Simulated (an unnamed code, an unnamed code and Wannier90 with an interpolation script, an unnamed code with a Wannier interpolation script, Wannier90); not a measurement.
Related calculations, starting from CaF2 (Fluorite).

```
Ca F
1.0
     0.00000    2.73100    2.73100
     2.73100    0.00000    2.73100
     2.73100    2.73100    0.00000
Ca F
1 2
Direct
  0.00000 0.00000 0.00000
  0.25000 0.25000 0.25000
  0.75000 0.75000 0.75000
```

Geometry: measured cell, hydrostatic strain, ions relaxed with LDA. PAW set soft_2, made with PBE.

Wannier-interpolated G0W0 bands on LDA under hydrostatic strain (6×6×6 mesh, 187 empty bands, screening to 160 eV); levels count from the valence top. The strain is equal on all axes where it is called hydrostatic, and the count of bands follows a fixed energy. Program: unnamed code.

| run | strain (%) | LDA gap (eV) | G0W0 gap (eV) |
| --- | --- | --- | --- |
| -2 % | -2 | 7.288 | 10.824 |
| -1 % | -1 | 7.103 | 10.641 |
| +0 % | 0 | 6.925 | 10.462 |
| +2 % | 2 | 6.586 | 10.120 |

Q: Fit the last column against the strain by a straight line and predict the withheld run, +1 % (strain = 1). How good is the prediction?

Least squares: the means are x = -0.25 and y = 10.512 eV; Σ(x − x̄)(y − ȳ) = -1.537 and Σ(x − x̄)² = 8.75, so the slope is -0.1757.

G0W0: 10.468 −0.1757 x eV, with an r.m.s. residual of 0.004 eV. It predicts 10.292 eV; the run gave 10.290 eV, a miss of −0.002 eV, 0 % of the range of the series. The prediction is good.

The slopes are −175 (LDA) and −176 (G0W0) meV per % of length; a third of that, times 100, is the volume deformation potential of the gap, -5.9 eV in G0W0.

Limits: not at the basis limit.

Measured cost of this study's runs, whether or not they are used above (LDA, CaF2, 3 atoms), on shared hosts:

| program | run | k-mesh | cutoff | empty bands | screening cutoff | frequencies | hardware | runs | wall time |
| --- | --- | --- | --- | --- | --- | --- | --- | --- | --- |
| unnamed code | SCF and bands | 6×6×6 | 420 eV | – | – | – | 14 threads of Arm Neoverse V2 | 10 | 0.38 to 0.89 s each |
| unnamed code | SCF and Wannier overlaps | 6×6×6 | 420 eV | – | – | – | 14 threads of Arm Neoverse V2 | 5 | 4.7 to 4.9 s each |
| unnamed code | G0W0 | 6×6×6 | 420 eV | 187 | 160 eV | contour deformation | 14 threads of Arm Neoverse V2 | 1 | 36 s |
| unnamed code | relaxation of atoms | 8×8×8 | 420 eV | – | – | – | 14 threads of Arm Neoverse V2 | 4 | 0.33 to 0.35 s each |
| unnamed code | SCF | 8×8×8 | 420 eV | – | – | – | 14 threads of Arm Neoverse V2 | 4 | 0.34 to 0.38 s each |
| unnamed code | G0W0 | 6×6×6 | 420 eV | 192 | 160 eV | contour deformation | 14 threads of Arm Neoverse V2 | 1 | 37 s |
| unnamed code | G0W0 | 6×6×6 | 420 eV | 181 | 160 eV | contour deformation | 14 threads of Arm Neoverse V2 | 1 | 45 s |
| unnamed code | G0W0 | 6×6×6 | 420 eV | 198 | 160 eV | contour deformation | 14 threads of Arm Neoverse V2 | 1 | 39 s |
| unnamed code | G0W0 | 6×6×6 | 420 eV | 176 | 160 eV | contour deformation | 14 threads of Arm Neoverse V2 | 1 | 34 s |

Each time is that of one step. Some steps read the files of earlier runs, which need not all be listed here.

[Paths, hosts, dates, memory and timing lines, banners, echoed tables and standing remarks are left out of the program output.]

[Logs are printed without paths, hosts, clocks, repeated set-up lines and the standing remarks that a program may print on its own settings, such as how far it seeks lower states.]

[Runs of the session that timed out or met a known fault of the program may be left out.]

[Hosts, paths, dates, database ids (printed as entryN), source tags and the programs' standing remarks are cut or masked in the printed files.]
